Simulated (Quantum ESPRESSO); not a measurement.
# NaI (Fm-3m): a volume series of phonon spectra, part 2 of 8

Wanted: mode Grüneisen parameters of NaI and a free-energy fit over volumes.

What experiment has found for this phase:
- volume expansion coefficient 135 1e-6/K near room temperature (given in “Descriptors for thermal expansion in solids”, 2017, arXiv:1701.03966)

Quantum ESPRESSO 7.5; DFT LDA, scalar-relativistic, plane waves, GBRV ultrasoft pseudopotentials.

So far. Step 2 (A first coarse run): The start is under -1.6 GPa at this level and looks like an insulator or semiconductor on this mesh.

### Step 3. Relaxation

The vibrations must be taken about the equilibrium of this functional, not about the starting cell, so the structure is relaxed.

Contents of relax.in:

```
&control
   calculation = 'vc-relax'
   prefix = 'x'
   outdir = './tmp'
   pseudo_dir = './pseudo'
   tprnfor = .true.
   tstress = .true.
   forc_conv_thr = 2.0d-05
   etot_conv_thr = 1.0d-07
   nstep = 40
/
&system
   ibrav = 0
   nat = 2
   ntyp = 2
   ecutwfc = 45.0
   ecutrho = 270.0
   occupations = 'fixed'
   nbnd = 10
/
&electrons
   conv_thr = 1.0d-11
   mixing_beta = 0.7
   electron_maxstep = 100
/
&ions
/
&cell
   press_conv_thr = 0.1
/
ATOMIC_SPECIES
 Na     22.9898  Na.upf
 I     126.9045  I.upf
CELL_PARAMETERS angstrom
     0.000000000    3.236400000    3.236400000
     3.236400000    0.000000000    3.236400000
     3.236400000    3.236400000    0.000000000
ATOMIC_POSITIONS crystal
 Na     0.000000000   0.000000000   0.000000000
 I      0.500000000   0.500000000   0.500000000
K_POINTS automatic
 4 4 4 0 0 0
```

Command:

```sh
> OMP_NUM_THREADS=1 mpirun -n 8 pw.x -nk 8 -in relax.in > relax.out
```

Log:

```text
[banner, memory and clock lines left out]
Program PWSCF v.7.5

     Message from routine setup:
     using ibrav=0 with symmetry is DISCOURAGED, use correct ibrav instead

     G-vector sticks info

     bravais-lattice index     =            0
     lattice parameter (alat)  =       8.6492  a.u.
     unit-cell volume          =     457.5233 (a.u.)^3
     number of atoms/cell      =            2
     number of atomic types    =            2
     number of electrons       =        16.00
     number of Kohn-Sham states=           10
     kinetic-energy cutoff     =      45.0000  Ry
     charge density cutoff     =     270.0000  Ry
     scf convergence threshold =      1.0E-11
     mixing beta               =       0.7000
     number of iterations used =            8  plain     mixing
     energy convergence thresh.=      1.0E-07
     force convergence thresh. =      2.0E-05
     press convergence thresh. =      1.0E-01
     Exchange-correlation= SLA  PZ   NOGX NOGC
                           (   1   1   0   0   0   0   0)
     nstep                     =           40

     celldm(1)=   8.649202  celldm(2)=   0.000000  celldm(3)=   0.000000
     celldm(4)=   0.000000  celldm(5)=   0.000000  celldm(6)=   0.000000

     crystal axes: (cart. coord. in units of alat)
               a(1) = (   0.000000   0.707107   0.707107 )
               a(2) = (   0.707107   0.000000   0.707107 )
               a(3) = (   0.707107   0.707107   0.000000 )

     reciprocal axes: (cart. coord. in units 2 pi/alat)
               b(1) = ( -0.707107  0.707107  0.707107 )
               b(2) = (  0.707107 -0.707107  0.707107 )
               b(3) = (  0.707107  0.707107 -0.707107 )

     PseudoPot. # 1 for Na read from file:
     ./pseudo/Na.upf
     Pseudo is Ultrasoft, Zval =  9.0
     Using radial grid of  819 points,  5 beta functions with:
                l(1) =   0
                l(2) =   0
                l(3) =   1
                l(4) =   1
                l(5) =   2
     Q(r) pseudized with  8 coefficients,  rinner =    1.250   1.250   1.250
                                                       1.250   1.250

     PseudoPot. # 2 for I  read from file:
     ./pseudo/I.upf
     Pseudo is Ultrasoft + core correction, Zval =  7.0
     Using radial grid of  893 points,  6 beta functions with:
                l(1) =   0
                l(2) =   0
                l(3) =   1
                l(4) =   1
                l(5) =   2
                l(6) =   2
     Q(r) pseudized with  8 coefficients,  rinner =    1.500   1.500   1.500
                                                       1.500   1.500

     atomic species   valence    mass     pseudopotential
     Na                9.00    22.98980     Na( 1.00)
     I                 7.00   126.90450     I ( 1.00)

     48 Sym. Ops., with inversion, found

   Cartesian axes

     site n.     atom                  positions (alat units)
         1        Na     tau(   1) = (   0.0000000   0.0000000   0.0000000  )
         2        I      tau(   2) = (   0.7071068   0.7071068   0.7071068  )

     number of k points=     8
                       cart. coord. in units 2pi/alat
        k(    1) = (   0.0000000   0.0000000   0.0000000), wk =   0.0312500
        k(    2) = (   0.1767767   0.1767767  -0.1767767), wk =   0.2500000
        k(    3) = (  -0.3535534  -0.3535534   0.3535534), wk =   0.1250000
        k(    4) = (   0.3535534   0.0000000   0.0000000), wk =   0.1875000
        k(    5) = (  -0.1767767  -0.5303301   0.5303301), wk =   0.7500000
        k(    6) = (   0.0000000  -0.3535534   0.3535534), wk =   0.3750000
        k(    7) = (  -0.7071068   0.0000000   0.0000000), wk =   0.0937500
        k(    8) = (  -0.7071068   0.3535534   0.0000000), wk =   0.1875000

     Dense  grid:    34327 G-vectors     FFT dimensions: (  45,  45,  45)

     Smooth grid:    18643 G-vectors     FFT dimensions: (  40,  40,  40)

     Check: negative core charge=   -0.000002

     Initial potential from superposition of free atoms

     starting charge      15.9944, renormalised to      16.0000
     Starting wfcs are    9 randomized atomic wfcs +    1 random wfcs

     per-process dynamical memory:    30.5 Mb

     Self-consistent Calculation

     iteration #  1     ecut=    45.00 Ry     beta= 0.70
     Davidson diagonalization with overlap
     ethr =  1.00E-02,  avg # of iterations =  4.6

     Threshold (ethr) on eigenvalues was too large:
     Diagonalizing with lowered threshold

     Davidson diagonalization with overlap
     ethr =  1.15E-04,  avg # of iterations =  3.4

     total energy              =    -160.00294864 Ry
     estimated scf accuracy    <       0.01721831 Ry

     iteration #  2     ecut=    45.00 Ry     beta= 0.70
     Davidson diagonalization with overlap
     ethr =  1.08E-04,  avg # of iterations =  2.9

     total energy              =    -160.00696594 Ry
     estimated scf accuracy    <       0.00219244 Ry

     iteration #  3     ecut=    45.00 Ry     beta= 0.70
     Davidson diagonalization with overlap
     ethr =  1.37E-05,  avg # of iterations =  2.2

     total energy              =    -160.00739597 Ry
     estimated scf accuracy    <       0.00006871 Ry

     iteration #  4     ecut=    45.00 Ry     beta= 0.70
     Davidson diagonalization with overlap
     ethr =  4.29E-07,  avg # of iterations =  7.9

     total energy              =    -160.00740686 Ry
     estimated scf accuracy    <       0.00000594 Ry

     iteration #  5     ecut=    45.00 Ry     beta= 0.70
     Davidson diagonalization with overlap
     ethr =  3.71E-08,  avg # of iterations =  2.2

     total energy              =    -160.00740810 Ry
     estimated scf accuracy    <       0.00000054 Ry

     iteration #  6     ecut=    45.00 Ry     beta= 0.70
     Davidson diagonalization with overlap
     ethr =  3.39E-09,  avg # of iterations =  3.1

     total energy              =    -160.00740836 Ry
     estimated scf accuracy    <       0.00000009 Ry

     iteration #  7     ecut=    45.00 Ry     beta= 0.70
     Davidson diagonalization with overlap
     ethr =  5.77E-10,  avg # of iterations =  2.8

     total energy              =    -160.00740839 Ry
     estimated scf accuracy    <          1.2E-09 Ry

     iteration #  8     ecut=    45.00 Ry     beta= 0.70
     Davidson diagonalization with overlap
     ethr =  7.69E-12,  avg # of iterations =  5.5

     total energy              =    -160.00740839 Ry
     estimated scf accuracy    <          1.5E-11 Ry

     iteration #  9     ecut=    45.00 Ry     beta= 0.70
     Davidson diagonalization with overlap
     ethr =  1.00E-13,  avg # of iterations =  4.5

[...]
number of Kohn-Sham states=           10
     kinetic-energy cutoff     =      45.0000  Ry
     charge density cutoff     =     270.0000  Ry
     scf convergence threshold =      1.0E-13
     mixing beta               =       0.7000
     number of iterations used =            8  plain     mixing
     press convergence thresh. =      1.0E-01
     Exchange-correlation= SLA  PZ   NOGX NOGC
                           (   1   1   0   0   0   0   0)

     celldm(1)=   8.649202  celldm(2)=   0.000000  celldm(3)=   0.000000
     celldm(4)=   0.000000  celldm(5)=   0.000000  celldm(6)=   0.000000

     crystal axes: (cart. coord. in units of alat)
               a(1) = (  -0.000000   0.685126   0.685126 )
               a(2) = (   0.685126  -0.000000   0.685126 )
               a(3) = (   0.685126   0.685126  -0.000000 )

     reciprocal axes: (cart. coord. in units 2 pi/alat)
               b(1) = ( -0.729793  0.729793  0.729793 )
               b(2) = (  0.729793 -0.729793  0.729793 )
               b(3) = (  0.729793  0.729793 -0.729793 )

     PseudoPot. # 1 for Na read from file:
     ./pseudo/Na.upf
     Pseudo is Ultrasoft, Zval =  9.0
     Using radial grid of  819 points,  5 beta functions with:
                l(1) =   0
                l(2) =   0
                l(3) =   1
                l(4) =   1
                l(5) =   2
     Q(r) pseudized with  8 coefficients,  rinner =    1.250   1.250   1.250
[...]
PseudoPot. # 2 for I  read from file:
     ./pseudo/I.upf
     Pseudo is Ultrasoft + core correction, Zval =  7.0
     Using radial grid of  893 points,  6 beta functions with:
                l(1) =   0
                l(2) =   0
                l(3) =   1
                l(4) =   1
                l(5) =   2
                l(6) =   2
     Q(r) pseudized with  8 coefficients,  rinner =    1.500   1.500   1.500
[...]
atomic species   valence    mass     pseudopotential
     Na                9.00    22.98980     Na( 1.00)
     I                 7.00   126.90450     I ( 1.00)

     48 Sym. Ops., with inversion, found

   Cartesian axes

     site n.     atom                  positions (alat units)
         1        Na     tau(   1) = (  -0.0000000  -0.0000000   0.0000000  )
         2        I      tau(   2) = (   0.6851256   0.6851256   0.6851256  )

     number of k points=     8
                       cart. coord. in units 2pi/alat
        k(    1) = (   0.0000000   0.0000000   0.0000000), wk =   0.0312500
        k(    2) = (   0.1824483   0.1824483  -0.1824483), wk =   0.2500000
        k(    3) = (  -0.3648966  -0.3648966   0.3648966), wk =   0.1250000
        k(    4) = (   0.3648966   0.0000000  -0.0000000), wk =   0.1875000
        k(    5) = (  -0.1824483  -0.5473449   0.5473449), wk =   0.7500000
        k(    6) = (  -0.0000000  -0.3648966   0.3648966), wk =   0.3750000
        k(    7) = (  -0.7297932  -0.0000000   0.0000000), wk =   0.0937500
        k(    8) = (  -0.7297932   0.3648966   0.0000000), wk =   0.1875000

     Dense  grid:    30923 G-vectors     FFT dimensions: (  45,  45,  45)

     Smooth grid:    16889 G-vectors     FFT dimensions: (  36,  36,  36)

     Check: negative core charge=   -0.000002

     Initial potential from superposition of free atoms

     starting charge      15.9944, renormalised to      16.0000
     Starting wfcs are    9 randomized atomic wfcs +    1 random wfcs

     per-process dynamical memory:    39.6 Mb

     Self-consistent Calculation

[...]
total energy              =    -160.00947253 Ry
[...]
iteration #  3     ecut=    45.00 Ry     beta= 0.70
     Davidson diagonalization with overlap
     ethr =  8.97E-06,  avg # of iterations =  2.0

     total energy              =    -160.00974209 Ry
     estimated scf accuracy    <       0.00005471 Ry

     iteration #  4     ecut=    45.00 Ry     beta= 0.70
     Davidson diagonalization with overlap
     ethr =  3.42E-07,  avg # of iterations =  2.1

     total energy              =    -160.00974482 Ry
     estimated scf accuracy    <       0.00000117 Ry

     iteration #  5     ecut=    45.00 Ry     beta= 0.70
     Davidson diagonalization with overlap
     ethr =  7.30E-09,  avg # of iterations =  3.5

     total energy              =    -160.00974527 Ry
     estimated scf accuracy    <       0.00000012 Ry

     iteration #  6     ecut=    45.00 Ry     beta= 0.70
     Davidson diagonalization with overlap
     ethr =  7.75E-10,  avg # of iterations =  2.8

     total energy              =    -160.00974533 Ry
     estimated scf accuracy    <       0.00000002 Ry

     iteration #  7     ecut=    45.00 Ry     beta= 0.70
     Davidson diagonalization with overlap
     ethr =  1.33E-10,  avg # of iterations =  3.2

     total energy              =    -160.00974533 Ry
     estimated scf accuracy    <          6.6E-10 Ry

     iteration #  8     ecut=    45.00 Ry     beta= 0.70
     Davidson diagonalization with overlap
     ethr =  4.11E-12,  avg # of iterations =  3.8

     total energy              =    -160.00974533 Ry
     estimated scf accuracy    <          7.1E-12 Ry

     iteration #  9     ecut=    45.00 Ry     beta= 0.70
     Davidson diagonalization with overlap
     ethr =  1.00E-13,  avg # of iterations =  3.8

     total energy              =    -160.00974533 Ry
     estimated scf accuracy    <          3.8E-13 Ry

     iteration # 10     ecut=    45.00 Ry     beta= 0.70
     Davidson diagonalization with overlap
     ethr =  1.00E-13,  avg # of iterations =  1.0

     End of self-consistent calculation

          k = 0.0000 0.0000 0.0000 (  2109 PWs)   bands (ev):

   -47.5606 -20.0644 -20.0644 -20.0644  -9.1244   2.2679   2.2679   2.2679
     5.8574  10.0858

          k = 0.1824 0.1824-0.1824 (  2106 PWs)   bands (ev):

   -47.5605 -20.0690 -20.0646 -20.0646  -8.9271   0.7110   2.0825   2.0825
     7.1596   9.8216

          k =-0.3649-0.3649 0.3649 (  2120 PWs)   bands (ev):

   -47.5604 -20.0736 -20.0648 -20.0648  -8.7088  -0.3405   1.9155   1.9155
     7.1494   9.6423

          k = 0.3649 0.0000-0.0000 (  2085 PWs)   bands (ev):

   -47.5605 -20.0681 -20.0658 -20.0658  -8.8704   0.7923   1.7704   1.7704
     7.6041   8.3299

          k =-0.1824-0.5473 0.5473 (  2123 PWs)   bands (ev):

   -47.5604 -20.0713 -20.0671 -20.0660  -8.6619   0.0875   1.1302   1.6202
     7.5983   8.9414

          k =-0.0000-0.3649 0.3649 (  2119 PWs)   bands (ev):

   -47.5604 -20.0707 -20.0675 -20.0649  -8.7245   0.2484   1.0788   1.9067
     8.3710   9.2967

          k =-0.7298-0.0000 0.0000 (  2100 PWs)   bands (ev):

   -47.5603 -20.0711 -20.0672 -20.0672  -8.6115  -0.0185   1.3656   1.3656
     6.5874   7.4686

          k =-0.7298 0.3649 0.0000 (  2148 PWs)   bands (ev):

   -47.5603 -20.0692 -20.0692 -20.0675  -8.5985   0.5592   0.5592   1.1228
     8.1133   9.7156

     highest occupied, lowest unoccupied level (ev):     2.2679    5.8574

!    total energy              =    -160.00974533 Ry
     estimated scf accuracy    <          1.5E-14 Ry

     The total energy is the sum of the following terms:
     one-electron contribution =     -82.41681630 Ry
     hartree contribution      =      45.76862452 Ry
     xc contribution           =     -61.48470238 Ry
     ewald contribution        =     -61.87685118 Ry

     convergence has been achieved in  10 iterations

     Forces acting on atoms (cartesian axes, Ry/au):

     atom    1 type  1   force =     0.00000000    0.00000000   -0.00000000
     atom    2 type  2   force =     0.00000000    0.00000000    0.00000000

     Total force =     0.000000     Total SCF correction =     0.000000

     Computing stress (Cartesian axis) and pressure

          total   stress  (Ry/bohr**3)                   (kbar)     P=       -0.01
  -0.00000009   0.00000000   0.00000000           -0.01        0.00        0.00
   0.00000000  -0.00000009  -0.00000000            0.00       -0.01       -0.00
   0.00000000  -0.00000000  -0.00000009            0.00       -0.00       -0.01

     XML data file, charge density, pseudopotentials, collected wavefunctions
```

It took 35 s on 8 MPI ranks of Intel Xeon at 2.50GHz (Skylake/Cascade Lake), shared host; 4 min of CPU time.

Step by step:

```
step  energy less that of the first step (eV)  largest force (eV/Å)  volume (Å³)
   1                                   0.0000                0.0000        67.80
   2                                  -0.0052                0.0000        67.25
   3                                  -0.0120                0.0000        66.44
   4                                  -0.0208                0.0000        65.24
   5                                  -0.0296                0.0000        63.47
   6                                  -0.0326                0.0000        61.46
   7                                  -0.0327                0.0000        61.68
   8                                  -0.0327                0.0000        61.67
   9                                  -0.0318                0.0000        61.67
```

```
conventional cell, symmetrised  before  after  change
                         a (Å)   6.473  6.272  -3.1 %
                         b (Å)   6.473  6.272  -3.1 %
                         c (Å)   6.473  6.272  -3.1 %
              volume (Å³/atom)   33.90  30.83  -9.0 %
```

The relaxed structure:

```cif
data_structure
_symmetry_space_group_name_H-M 'P 1'
_symmetry_Int_Tables_number 1
_cell_length_a 4.4347
_cell_length_b 4.4347
_cell_length_c 4.4347
_cell_angle_alpha 60.000
_cell_angle_beta 60.000
_cell_angle_gamma 60.000
_cell_volume 61.67
loop_
_atom_site_label
_atom_site_type_symbol
_atom_site_fract_x
_atom_site_fract_y
_atom_site_fract_z
_atom_site_occupancy
Na1 Na 0.00000 0.00000 0.00000 1
I2 I 0.50000 0.50000 0.50000 1
```

A gap read on the k-mesh alone can miss the band edges.

Numbers from this step:

| Quantity | Value |
| --- | --- |
| volume per atom | 30.83 Å³ |
| pressure | -0.001 GPa |
| gap on the k-mesh | 3.590 eV |

After the last step pw.x solved the final cell once more on a basis chosen for it, which moves the energy without moving the atoms.

[end of part 2 of 8]

[Logs are printed without paths, hosts, clocks, repeated set-up lines and the standing remarks that a program may print on its own settings, such as how far it seeks lower states.]

[Hosts, paths, dates, database ids (printed as entryN), source tags and the programs' standing remarks are cut or masked in the printed files.]

[A step with changed settings may run another functional than the one named; its input shows which.]

[Of the runs on displaced cells, only some may be shown.]
